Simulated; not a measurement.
## KSrBiWO6 (F-43m): band gap by G0W0 on PBE

How far does one-shot GW move the PBE gap of KSrBiWO6 (F-43m)?

Calculated with an electronic-structure code; PBE, then G0W0 on it, plane waves, PAW.

## (1) The starting structure

It takes space group F-43m (No. 216, cubic). The conventional cell has a = 8.545 Å, b = 8.545 Å, c = 8.545 Å, α = 90.00°, β = 90.00°, γ = 90.00°. K has 12 O at 3.03 Å nearest. Sr has 12 O at 3.03 Å nearest. Nearest to Bi lie 6 O at 2.32 Å. Nearest to W lie 6 O at 1.95 Å. O has 1 W at 1.95 Å and 1 Bi at 2.32 Å and 2 K at 3.03 Å and 2 Sr at 3.03 Å nearest. Farther neighbours and most contacts between anions are not listed.

Coordinates:

```cif
data_structure
_symmetry_space_group_name_H-M 'P 1'
_symmetry_Int_Tables_number 1
_cell_length_a 6.0421
_cell_length_b 6.0421
_cell_length_c 6.0421
_cell_angle_alpha 60.000
_cell_angle_beta 60.000
_cell_angle_gamma 60.000
_cell_volume 155.97
loop_
_atom_site_label
_atom_site_type_symbol
_atom_site_fract_x
_atom_site_fract_y
_atom_site_fract_z
_atom_site_occupancy
K1 K 0.25000 0.25000 0.25000 1
Sr2 Sr 0.75000 0.75000 0.75000 1
Bi3 Bi 0.00000 0.00000 0.00000 1
W4 W 0.50000 0.50000 0.50000 1
O5 O 0.72830 0.27170 0.27170 1
O6 O 0.27170 0.72830 0.72830 1
O7 O 0.72830 0.72830 0.27170 1
O8 O 0.27170 0.27170 0.72830 1
O9 O 0.27170 0.72830 0.27170 1
O10 O 0.72830 0.27170 0.72830 1
```

The start is the Materials Project's (PBE, PBE+U or r2SCAN) relaxed structure. Spin-orbit coupling is left out unless a step names it.

## (2) Relaxation

A relaxation at this level of theory: leftover forces would pass straight into the levels.

This step: DFT, PBE, plane waves, PAW; PAW set soft_1.

The input, input.yaml:

```yaml
crystal:
  lattice:
    - [0.0, 4.27241772, 4.27241772]
    - [4.27241772, 0.0, 4.27241772]
    - [4.27241772, 4.27241772, 0.0]
  atoms:
    - { symbol: K, position: [0.25, 0.25, 0.25] }
    - { symbol: Sr, position: [0.75, 0.75, 0.75] }
    - { symbol: Bi, position: [0.0, 0.0, 0.0] }
    - { symbol: W, position: [0.5, 0.5, 0.5] }
    - { symbol: O, position: [0.72830462, 0.27169538, 0.27169538] }
    - { symbol: O, position: [0.27169538, 0.72830462, 0.72830462] }
    - { symbol: O, position: [0.72830462, 0.72830462, 0.27169538] }
    - { symbol: O, position: [0.27169538, 0.27169538, 0.72830462] }
    - { symbol: O, position: [0.27169538, 0.72830462, 0.27169538] }
    - { symbol: O, position: [0.72830462, 0.27169538, 0.72830462] }
kpoints:
  mp_grid: { grid: [4, 4, 4] }
hamiltonian:
  xc: pbe
  pseudopotentials: { kind: paw, paw: { folder: soft_1 } }
scf:
  occupations: { method: fermi_dirac, width: 0.02 }
relax:
  f_tol: 0.02
  max_steps: 60
```

Run with:

```
$ dft run input.yaml --threads 2 --pin off --max-ram 92160MiB --backend cuda --events-out ev --progress --plain --runs-dir out --devices 1 --max-vram 13GiB
```

Numbers of over 12 decimals in the logs are rounded to 6 here.

The log of the run:

```text
GPUs: using 1 of 1 available (devices: 1).
Engine: dft, x86_64-unknown-linux-gnu
Pseudopotentials: kind: paw
Pseudopotential: K, paw, valence charge 9, recommended cutoff 420 eV (normal), soft_1/K.paw
Pseudopotential: Sr, paw, valence charge 10, recommended cutoff 420 eV (normal), soft_1/Sr.paw
Pseudopotential: Bi, paw, valence charge 15, recommended cutoff 420 eV (normal), soft_1/Bi.paw
Pseudopotential: W, paw, valence charge 14, recommended cutoff 420 eV (normal), soft_1/W.paw
Pseudopotential: O, paw, valence charge 6, recommended cutoff 420 eV (normal), soft_1/O.paw
Functional definition: PBE
  parameter kappa = 0.804
  parameter beta = 0.066725
  exchange = pbe_x(kappa = kappa, mu = beta*pi^2/3)
  correlation = pbe_c(beta = beta)
device memory: the entry about to start is reckoned to put 2.6 GiB on a device that reports 40.4 GiB free (of which the cap on the GPU budget leaves the run 13.0 GiB)
GPU FFT provider: cuFFT
GPU libraries: cuBLAS 13.8.2, cuFFT 12.4.0, cuSOLVER 12.3.4
Crystal: 10 atoms, lattice volume = 155.974 Å³
Basis set: ecut = 420 eV, 3071 PW (Γ), exchange–correlation on 90×90×90 points (8 copies of the dense FFT grid, shifted against one another)
Bands: 52, of which v1, the nominal top of the filled ones, is band 42 counted from 1 (41 counted from 0)
Symmetry: 24 space group operations
Space group: F-43m (ITA 216), of the structure as read, at distance tolerance 5.4e-5 Å
k-points: 8 of 64 (time reversal used)
Non-local potential: K, projectors of the file, l = 0: 3, l = 1: 2, l = 2: 2
Non-local potential: Sr, projectors of the file, l = 0: 3, l = 1: 2, l = 2: 2
Non-local potential: Bi, projectors of the file, l = 0: 2, l = 1: 2, l = 2: 2, l = 3: 1
Non-local potential: W, projectors of the file, l = 0: 3, l = 1: 2, l = 2: 2, l = 3: 1
Non-local potential: O, projectors of the file, l = 0: 2, l = 1: 2, l = 2: 1
PAW form: soft (Blöchl's): semilocal exchange-correlation on the pseudo side does not see the compensation charge
PAW one-centre angular grid: K, 110 points (default); XC on 64 Gauss nodes
PAW one-centre angular grid: Sr, 110 points (default); XC on 64 Gauss nodes
PAW one-centre angular grid: Bi, 590 points (default); XC on 64 Gauss nodes
PAW one-centre angular grid: W, 590 points (default); XC on 64 Gauss nodes
PAW one-centre angular grid: O, 110 points (default); XC on 64 Gauss nodes
Initial density: superposition of atomic densities (chi_scale 0.1, normalization cell, long waves kept (reshape's long-wave potential 0.02 eV rms))
Initial wavefunctions: pseudopotential atomic-orbital guess
GPU buffer pool allocated for 91125 grid points (all kernels)
GPU transforms: local potential and band sums: pruned to the plane-wave sphere, on 45×45×45
Functional: x = pbe(κ = 0.804, μ = 0.219515), c = pbe(β = 0.066725)
SCF iter   1: F=—  HF=-31281.577826 eV  |F-HF|=—  |Δ(HF+E_count)|=         —  Δρ=7.17e-2  dr2=1.54e1  ethr=3.10e-3  ⟨swp⟩=11.1  Hψ=2061  notcnv=0
preconditioner: auto → Resta (q_TF=auto, 2.461 Å⁻¹)  ε∞=3.8  [insulator: Δε(μ)=2.763 eV  Ē_g=15.114 eV  σ=0.020 eV  W_gap=1.00  n_scr=50 (ndim 8)  ℏωp=25.2 eV  f_vac=0.000  D(μ)=0.00/eV (n_scr^D=0)  ε∞_Penn≈3.8]
SCF iter   2: F=—  HF=-31277.866647 eV  |F-HF|=—  |Δ(HF+E_count)|=    3.71e0  Δρ=3.44e-2  dr2=1.67e0  ethr=3.10e-3  ⟨swp⟩=3.8  Hψ=1226  notcnv=0  defer=22
SCF iter   3: F=—  HF=-31277.473906 eV  |F-HF|=—  |Δ(HF+E_count)|=   3.93e-1  Δρ=1.36e-2  dr2=3.59e-1  ethr=1.98e-3  ⟨swp⟩=3.2  Hψ=669  notcnv=0  defer=22
SCF iter   4: F=—  HF=-31277.418133 eV  |F-HF|=—  |Δ(HF+E_count)|=   5.58e-2  Δρ=4.30e-3  dr2=3.33e-2  ethr=4.27e-4  ⟨swp⟩=3.8  Hψ=816  notcnv=0  defer=25
SCF iter   5: F=—  HF=-31277.421791 eV  |F-HF|=—  |Δ(HF+E_count)|=   3.66e-3  Δρ=7.72e-4  dr2=1.09e-3  ethr=3.97e-5  ⟨swp⟩=3.8  Hψ=766  notcnv=0  defer=27
SCF iter   6: F=—  HF=-31277.422882 eV  |F-HF|=—  |Δ(HF+E_count)|=   1.09e-3  Δρ=2.09e-4  dr2=1.10e-4  ethr=1.30e-6  ⟨swp⟩=2.1  Hψ=756  notcnv=0  defer=27
SCF iter   7: F=—  HF=-31277.422916 eV  |F-HF|=—  |Δ(HF+E_count)|=   3.38e-5  Δρ=6.13e-5  dr2=1.12e-5  ethr=1.31e-7  ⟨swp⟩=2.0  Hψ=556  notcnv=0  defer=27
SCF iter   8: F=-31277.422915 eV  HF=-31277.422915 eV  |F-HF|=2.74e-7  |Δ(HF+E_count)|=   1.07e-6  Δρ=1.30e-5  dr2=5.06e-7  ethr=1.19e-8  ⟨swp⟩=4.4  Hψ=1286  notcnv=0
SCF 1 converged in 8 iterations: F = -31277.422915 eV  dr2 = 5.06e-7
  greatest PAW one-centre occupation: 1.000 electrons in one spin orbital (limit 2), on the W atom at site 3 (counted from 0), in its partial waves of l = 0
relax step   1: F+E_penalty+E_count = -31277.42291465 eV  Δ(F+E_penalty+E_count) = +0.000e0 eV  max|allowed force component| = 5.963e-1 eV/Å  Δτ_max = 0.0000 Å  (8 SCF iters, dr2 threshold 1.00e-5 eV, accepted)
[...]
relax step   2: F+E_penalty+E_count = -31277.44940976 eV  Δ(F+E_penalty+E_count) = -2.650e-2 eV  max|allowed force component| = 1.468e-1 eV/Å  Δτ_max = 0.0193 Å  (5 SCF iters, dr2 threshold 2.22e-5 eV, accepted)
[...]
relax step   3: F+E_penalty+E_count = -31277.45104737 eV  Δ(F+E_penalty+E_count) = -1.638e-3 eV  max|allowed force component| = 3.075e-4 eV/Å  Δτ_max = 0.0037 Å  (3 SCF iters, dr2 threshold 1.35e-6 eV, accepted)
[...]
relax step   4: F+E_penalty+E_count = -31277.45104759 eV  Δ(F+E_penalty+E_count) = -2.210e-7 eV  max|allowed force component| = 3.521e-4 eV/Å  Δτ_max = 0.0000 Å  (4 SCF iters, accepted)
SCF converged after 4 iterations
Free energy (F): -31277.451048 eV
Harris-Foulkes:  -31277.451048 eV  (|F-HF|=3.38e-10)
Internal energy: -31277.451048 eV  (E = F + TS)
E sigma→0 (E₀):  -31277.451048 eV
Fermi energy:    9.544173 eV
--- Per-component energies (eV) ---
  E_band       = -530.806319
  E_kinetic    = 2159.991194
  E_local      = -5783.474830  (includes V_loc(G=0)·N_el)
  E_nonlocal   = 943.414106
  E_hartree    = 2079.867306
  E_xc         = -1160.916929
  E_vxc        = -1232.393814  (∫ρ·V_xc dr)
  E_paw        = -23682.609342  (= ΣΔE_a)
  E_vpaw       = -778.082778  (= ΣTr[D̂ρ^β])
  E_aug_tail   = 0.004832  (compensation charges beyond the density's cutoff)
  E_ewald      = -5833.727384
  E_smearing   = -0.000000  (= −TS)
  E_closure    = -0.000000  (closes the sum)
  Σ components = -31277.451048   (vs F -31277.451048, Δ=0.00e0)
--- Forces (eV/Å), atoms counted from 1 ---
  atom   1  K      0.00000000    -0.00000000    -0.00000000
  atom   2  Sr     0.00000000    -0.00000000     0.00000000
  atom   3  Bi    -0.00000000     0.00000000    -0.00000000
  atom   4  W      0.00000000    -0.00000000    -0.00000000
  atom   5  O     -0.00035212     0.00000000    -0.00000000
  atom   6  O      0.00035212    -0.00000000    -0.00000000
  atom   7  O      0.00000000    -0.00000000     0.00035212
  atom   8  O     -0.00000000     0.00000000    -0.00035212
  atom   9  O     -0.00000000    -0.00035212     0.00000000
  atom  10  O      0.00000000     0.00035212    -0.00000000
  max |Σ_I F_I| component: 3.65e-17 eV/Å
--- Relaxed structure (4 steps of the walk, 4 accepted, 0 SCFs on fresh bases) ---
  F+E_penalty+E_count = -31277.45104759 eV   max|allowed force component| = 3.521e-4 eV/Å
  atoms:
    - { symbol: K, position: [0.25, 0.25, 0.25] }
    - { symbol: Sr, position: [0.75, 0.75, 0.75] }
    - { symbol: Bi, position: [0, 0, 0] }
    - { symbol: W, position: [0.5, 0.5, 0.5] }
    - { symbol: O, position: [0.726478, 0.273522, 0.273522] }
    - { symbol: O, position: [0.273522, 0.726478, 0.726478] }
    - { symbol: O, position: [0.726478, 0.726478, 0.273522] }
    - { symbol: O, position: [0.273522, 0.273522, 0.726478] }
    - { symbol: O, position: [0.273522, 0.726478, 0.273522] }
    - { symbol: O, position: [0.726478, 0.273522, 0.726478] }
```

Elapsed: 12 s, on 1 × NVIDIA H100 80GB HBM3 (shared by 6 runs) with 2 threads of AMD EPYC 7R13 (Zen 3), shared host; peak memory 0.99 GiB; 10 s of CPU time.

Relaxation path:

```csv
step,energy less that of the first step (eV),largest force component (eV/Å)
1,0.0000,0.5963
2,-0.0265,0.1468
3,-0.0281,0.0003
4,-0.0281,0.0004
```

The run keeps the 24 symmetry operations that it works with, so distortions that break them were not tested.

The atoms that moved most (Å):

| atom | dx | dy | dz | length |
| --- | --- | --- | --- | --- |
| O8 | 0.000 | 0.000 | 0.016 | 0.016 |
| O5 | 0.016 | 0.000 | 0.000 | 0.016 |
| O9 | 0.000 | 0.016 | 0.000 | 0.016 |
| O7 | 0.000 | 0.000 | -0.016 | 0.016 |
| O10 | 0.000 | -0.016 | 0.000 | 0.016 |
| O6 | -0.016 | 0.000 | 0.000 | 0.016 |

## (3) The PBE band structure

The cheap functional maps the bands first; the places of the edges decide which points the dearer methods must see.

The input, input.yaml:

```yaml
crystal:
  lattice:
    - [0.0, 4.27241772, 4.27241772]
    - [4.27241772, 0.0, 4.27241772]
    - [4.27241772, 4.27241772, 0.0]
  atoms:
    - { symbol: K, position: [0.25, 0.25, 0.25] }
    - { symbol: Sr, position: [0.75, 0.75, 0.75] }
    - { symbol: Bi, position: [0.0, 0.0, 0.0] }
    - { symbol: W, position: [0.5, 0.5, 0.5] }
    - { symbol: O, position: [0.7264775472, 0.2735224528, 0.2735224528] }
    - { symbol: O, position: [0.2735224528, 0.7264775472, 0.7264775472] }
    - { symbol: O, position: [0.7264775472, 0.7264775472, 0.2735224528] }
    - { symbol: O, position: [0.2735224528, 0.2735224528, 0.7264775472] }
    - { symbol: O, position: [0.2735224528, 0.7264775472, 0.2735224528] }
    - { symbol: O, position: [0.7264775472, 0.2735224528, 0.7264775472] }
kpoints:
  mp_grid: { grid: [6, 6, 6] }
  band_path:
    path:
      - [[0.0, 0.0, 0.0], [-0.5, -0.5, 0.0], [-0.375, -0.375, 0.25]]
      - [[-0.375, 0.0, 0.375], [0.0, 0.0, 0.0], [0.0, 0.0, 0.5], [-0.5, -0.25, 0.25], [-0.5, -0.5, 0.0]]
    npoints: 10
hamiltonian:
  xc: pbe
  pseudopotentials: { kind: paw, paw: { folder: soft_1 } }
scf:
  occupations: { method: fermi_dirac, width: 0.02 }
  n_extra_bands: 7
output:
  eigenvalues: true
  forces: true
  stress: true
  write_density: true
  write_potential: true
  elf: true
  volumetric_format: npy
```

The log of the run:

```text
[...]
GPUs: using 1 of 1 available (devices: 1).
[...]
GPU FFT provider: cuFFT
GPU libraries: cuBLAS 13.8.2, cuFFT 12.4.0, cuSOLVER 12.3.4
Crystal: 10 atoms, lattice volume = 155.974 Å³
Basis set: ecut = 420 eV, 3071 PW (Γ), exchange–correlation on 90×90×90 points (8 copies of the dense FFT grid, shifted against one another)
Bands: 49, of which v1, the nominal top of the filled ones, is band 42 counted from 1 (41 counted from 0)
Symmetry: 24 space group operations
[...]
k-points: 16 of 216 (time reversal used)
[...]
GPU buffer pool allocated for 91125 grid points (all kernels)
[...]
SCF iter   1: F=—  HF=-31281.508958 eV  |F-HF|=—  |Δ(HF+E_count)|=         —  Δρ=7.13e-2  dr2=1.49e1  ethr=3.10e-3  ⟨swp⟩=11.1  Hψ=3896  notcnv=0
[...]
SCF iter   9: F=-31277.452541 eV  HF=-31277.452541 eV  |F-HF|=1.96e-8  |Δ(HF+E_count)|=   1.16e-7  Δρ=3.91e-6  dr2=3.36e-8  ethr=1.19e-10  ⟨swp⟩=20.0  Hψ=6997  notcnv=0
SCF 1 converged in 9 iterations: F = -31277.452541 eV  dr2 = 3.36e-8
[...]
NSCF: frozen V_eff on 62 k-points
SCF converged after 9 iterations
Free energy (F): -31277.452541 eV
[...]
Internal energy: -31277.452541 eV  (E = F + TS)
E sigma→0 (E₀):  -31277.452541 eV
Fermi energy:    9.544088 eV
[...]
--- Forces (eV/Å), atoms counted from 1 ---
  atom   1  K      0.00000000    -0.00000000    -0.00000000
  atom   2  Sr     0.00000000    -0.00000000    -0.00000000
  atom   3  Bi    -0.00000000     0.00000000    -0.00000000
  atom   4  W      0.00000000    -0.00000000     0.00000000
  atom   5  O     -0.00089972     0.00000000     0.00000000
  atom   6  O      0.00089972     0.00000000     0.00000000
  atom   7  O      0.00000000    -0.00000000     0.00089972
  atom   8  O     -0.00000000     0.00000000    -0.00089972
  atom   9  O     -0.00000000    -0.00089972     0.00000000
  atom  10  O      0.00000000     0.00089972    -0.00000000
  max |Σ_I F_I| component: 1.53e-17 eV/Å
--- Stress (GPa, compression-positive) ---
       -1.280853       0.000000      -0.000000
       -0.000000      -1.280853       0.000000
        0.000000       0.000000      -1.280853
  P = ⅓ Tr σ = -1.2809 GPa (-12.809 kbar)
--- Band table (eV; the first three rows and the last of 16) ---
  k-point 0: bands = [... 38 lower, 6.7911, 7.6684, 7.6684, 7.6684, 10.9414, 10.9414, 10.9414, 12.5853, ... 3 higher]
  k-point 1: bands = [... 38 lower, 7.4559, 7.5499, 7.5499, 7.6163, 10.8749, 11.0076, 11.0076, 12.5562, ... 3 higher]
  k-point 2: bands = [... 38 lower, 7.2770, 7.2770, 7.4926, 8.2101, 10.6752, 11.0545, 11.0545, 12.5553, ... 3 higher]
  k-point 15: bands = [... 38 lower, 6.9411, 7.1535, 7.3444, 7.4883, 10.9202, 11.3557, 11.6775, 12.7603, ... 3 higher]
```

Wall time 16 s (1 × NVIDIA H100 80GB HBM3 (shared by 6 runs) with 2 threads); peak memory 1 GiB.

The column dr2 measures how far the density is from self-consistency, as an energy; F and HF (Harris–Foulkes) agree once it is small.

This step gave:

- pressure: -1.281 GPa
- filled bands: 42
- gap: 1.987 eV
- valence top at: L
- conduction bottom at: L
- least direct gap: 1.987 eV

The gap is direct, at (0.000, 0.000, 0.500).

Electronic bands along the path, in eV, zero at the top of the highest nominally filled band:

| point | band 39 | band 40 | band 41 | band 42 | band 43 | band 44 | band 45 | band 46 |
| --- | --- | --- | --- | --- | --- | --- | --- | --- |
| Γ | -1.76 | -0.88 | -0.88 | -0.88 | 2.39 | 2.39 | 2.39 | 4.03 |
| halfway | -1.23 | -1.23 | -0.92 | -0.90 | 2.30 | 2.68 | 2.68 | 3.51 |
| X | -1.91 | -1.58 | -1.58 | -0.92 | 2.22 | 3.13 | 3.13 | 4.82 |
| halfway | -1.77 | -1.55 | -1.54 | -0.96 | 2.26 | 3.04 | 3.10 | 4.77 |
| U | -1.52 | -1.43 | -1.25 | -1.07 | 2.31 | 2.85 | 3.02 | 4.35 |
| jump to K | -1.52 | -1.43 | -1.25 | -1.07 | 2.31 | 2.85 | 3.02 | 4.35 |
| halfway | -1.27 | -1.17 | -1.03 | -0.50 | 2.34 | 2.39 | 2.64 | 3.66 |
| Γ | -1.76 | -0.88 | -0.88 | -0.88 | 2.39 | 2.39 | 2.39 | 4.03 |
| halfway | -1.13 | -1.13 | -0.99 | -0.69 | 2.23 | 2.49 | 2.49 | 4.01 |
| L | -1.45 | -1.45 | -1.14 | 0.00 | 1.99 | 2.48 | 2.48 | 4.01 |
| halfway | -1.47 | -1.32 | -1.19 | -0.59 | 2.30 | 2.55 | 2.82 | 4.01 |
| W | -1.60 | -1.26 | -1.18 | -0.95 | 2.55 | 2.58 | 3.13 | 3.95 |
| halfway | -1.63 | -1.47 | -1.44 | -1.00 | 2.30 | 2.93 | 3.13 | 4.46 |
| X | -1.91 | -1.58 | -1.58 | -0.92 | 2.22 | 3.13 | 3.13 | 4.82 |

ELF in the ac plane of the conventional cell at fractional y = 0.000, with atoms of Bi and W and O within 0.2 Å of it. It is the smooth field of the valence electrons, not physical close to the nuclei.

Ten even steps from '_' (0.01) to '@' (0.80), each cell a mean:
```
::--==--**@@##%%%%==##**++%%==**@@##@@%%----==::
--====::++@@@@@@##::==####++::++@@@@@@##::--++==
==--::..::**##**--..::====--::::++####==..::----
==--::____::::....--##%%%%%%++....::::..__..::--
@@%%**::________..**@@%%##@@%%--________..==##%%
%%@@%%==________::##@@##**@@@@++..______::##@@@@
++@@@@==________::**@@@@@@@@%%--________::##@@##
%%@@##::__________::++**##**--..____..__..++@@@@
**++--..::====::__..::----::..__..--++--..::++**
++--..--##@@%%**::::========--..--%%@@%%++::::==
####--++@@@@@@%%----==--::====::**@@@@@@%%--++%%
--##++**%%++%%@@====--::--::==--##@@**##%%==##++
++%%==**@@##@@%%----==::::--==--**@@##%%%%==##**
##++::++@@@@@@##::--++==--====::++@@@@@@##::==##
==--::::++####==..::----==--::..::**##**--..::==
%%%%++....::::..__..::--==--::____::::....--##%%
##@@%%--________..==##%%@@%%**::________..**@@%%
**@@@@++..______::##@@@@%%@@%%==________::##@@##
@@@@%%--________::##@@##++@@@@==________::**@@@@
##**--..____..__..++@@@@%%@@##::__________::++**
--::..__..--++--..::++****++--..::====::__..::--
====--..--%%@@%%++::::==++--..--##@@%%**::::====
::====::**@@@@@@%%--++%%####--++@@@@@@%%----==--
--::==--##@@**##%%==##++--##++**%%++%%@@====--::
```
Columns run along a (8.5 Å), rows up along c (8.5 Å), edges of the conventional cell, whose origin can differ from the input's. Atoms in or near the plane, at fractional coordinates: Bi at (0.00, 0.00), Bi at (0.50, 0.50), W at (0.50, 0.00), W at (0.00, 0.50), O at (0.27, 0.00), O at (0.77, 0.50), O at (0.73, 0.00), O at (0.23, 0.50), O at (0.00, 0.27), O at (0.50, 0.77), O at (0.50, 0.23), O at (0.00, 0.73).

Valence density in the ac plane of the conventional cell at fractional y = 0.000, with atoms of Bi and W and O within 0.2 Å of it. It is the smooth field of the valence electrons, not physical close to the nuclei.

Values in e/Å³, 13 rows by 16 columns, each cell a mean:
```
5.0 1.7 0.4 1.5 4.0 1.8 1.0 3.8 4.5 1.6 1.2 3.7 2.4 0.5 1.0 4.1
0.7 0.3 0.1 0.2 0.3 0.2 0.3 1.0 1.2 0.4 0.2 0.3 0.2 0.1 0.2 0.6
1.9 0.5 0.1 0.0 0.0 0.1 0.5 3.9 5.3 1.1 0.1 0.0 0.0 0.1 0.3 1.5
6.1 1.2 0.1 0.0 0.0 0.1 0.4 2.4 3.2 0.7 0.1 0.0 0.0 0.1 0.6 4.4
1.6 0.5 0.1 0.1 0.1 0.1 0.2 0.4 0.5 0.2 0.1 0.1 0.1 0.1 0.3 1.3
3.4 1.1 0.8 2.3 1.5 0.3 0.7 2.9 3.5 1.2 0.3 0.9 2.4 1.2 0.7 2.8
5.5 2.4 1.7 6.3 4.0 0.6 1.4 5.7 6.9 2.4 0.5 2.4 6.7 2.9 1.5 5.1
2.3 0.7 0.5 1.2 0.8 0.2 0.5 1.8 2.3 0.8 0.2 0.5 1.2 0.7 0.5 1.8
2.6 0.7 0.1 0.1 0.1 0.1 0.2 0.5 0.6 0.2 0.1 0.1 0.1 0.1 0.4 2.0
5.8 1.2 0.1 0.0 0.0 0.1 0.5 3.5 4.7 1.0 0.1 0.0 0.0 0.1 0.6 4.3
1.0 0.3 0.1 0.0 0.0 0.1 0.5 3.0 4.0 0.9 0.1 0.1 0.0 0.1 0.2 0.8
1.3 0.5 0.2 0.3 0.6 0.4 0.3 1.2 1.5 0.5 0.3 0.6 0.4 0.2 0.3 1.1
6.2 2.2 0.5 2.0 5.7 2.5 1.3 4.6 5.2 2.1 1.5 5.3 3.4 0.6 1.2 5.1
```
Columns run along a (8.5 Å), rows up along c (8.5 Å), edges of the conventional cell, whose origin can differ from the input's. Atoms in or near the plane, at fractional coordinates: Bi at (0.00, 0.00), Bi at (0.50, 0.50), W at (0.50, 0.00), W at (0.00, 0.50), O at (0.27, 0.00), O at (0.77, 0.50), O at (0.73, 0.00), O at (0.23, 0.50), O at (0.00, 0.27), O at (0.50, 0.77), O at (0.50, 0.23), O at (0.00, 0.73).

[end of part 1 of 2]

[Paths, hosts, dates, memory and timing lines, banners, echoed tables and standing remarks are left out of the program output.]

[Logs are printed without paths, hosts, clocks, repeated set-up lines and the standing remarks that a program may print on its own settings, such as how far it seeks lower states.]

[Runs of the session that timed out or met a known fault of the program may be left out.]

[Cells called generated may have been cut or substituted from an entry of the Crystallography Open Database or the Materials Project.]

[Hosts, paths, dates, database ids (printed as entryN), source tags and the programs' standing remarks are cut or masked in the printed files.]
